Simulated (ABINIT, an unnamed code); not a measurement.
ScHO2 (R-3m), treated twice.

It takes space group R-3m (No. 166, trigonal). The conventional cell has a = 3.233 Å, b = 3.233 Å, c = 13.593 Å, α = 90.00°, β = 90.00°, γ = 120.00°. Nearest to Sc lie 6 O at 2.14 Å. H has 2 O at 1.22 Å nearest. O has 1 H at 1.22 Å and 3 Sc at 2.14 Å nearest. Farther neighbours and most contacts between anions are not listed.

```
Sc H O
1.0
     1.61659    0.93334    4.53092
    -1.61659    0.93334    4.53092
     0.00000   -1.86668    4.53092
Sc H O
1 1 2
Cartesian
  0.0000 0.0000 0.0000
  0.0000 0.0000 6.7964
  0.0000 0.0000 8.0157
  0.0000 0.0000 5.5771
```

The cell and positions are those that the Materials Project relaxed with its own functionals (PBE, PBE+U or r2SCAN), kept fixed.

The first (ABINIT, G0W0 on PBEsol, norm-conserving files, 4×4×4 mesh, 61 bands, screening to 141.5 eV, Godby-Needs plasmon pole) moved the gap on the mesh from 4.08 eV to 6.63 eV.

**Question.** What gap does the second give (ABINIT, G0W0 on PBEsol, norm-conserving files, 4×4×4 mesh, 61 bands, screening to 141.5 eV, Engel-Farid plasmon pole)?

6.71 eV, that is +0.08 eV from the first. These two treatments agree here; that need not hold for other pole counts or grids.

A denser mesh or path gives a starting gap of 3.96 eV: the GW mesh misses a band edge, so its gaps are not the fundamental one.

Measured cost of this study's runs, whether or not they are used above (ABINIT, PBEsol, ScHO2, 4 atoms, cutoff 36 Ha), all on 4 MPI ranks of Arm Neoverse N1, shared host:

| run | k-mesh | bands | screening cutoff | frequencies | runs | wall time |
| --- | --- | --- | --- | --- | --- | --- |
| SCF | 8×8×8 | – | – | – | 1 | 97 s |
| states at fixed density | 4×4×4 | 142 | – | – | 1 | 2.2 min |
| screening | 4×4×4 | 61 | 5.2 Ha | plasmon pole | 1 | 1.7 min |
| G0W0 self-energy | 4×4×4 | 61 | 5.2 Ha | plasmon pole | 2 | 18 to 27 s each |

Each time is that of one step. Some steps read the files of earlier runs, which need not all be listed here.

[Paths, hosts, dates, memory and timing lines, banners, echoed tables and standing remarks are left out of the program output.]

[Logs are printed without paths, hosts, clocks, repeated set-up lines and the standing remarks that a program may print on its own settings, such as how far it seeks lower states.]

[Runs of the session that timed out or met a known fault of the program may be left out.]

[Hosts, paths, dates, database ids (printed as entryN), source tags and the programs' standing remarks are cut or masked in the printed files.]

[G0W0 gaps are taken among the corrected bands and points alone; a level outside them can change the order at an edge.]

[Where the unnamed code stands beside ABINIT at settings called matched, ABINIT's density can come from a denser mesh and the files from another edition; pairs whose starting gaps differed by over 0.03 eV were left out, so agreement reads better than it is.]
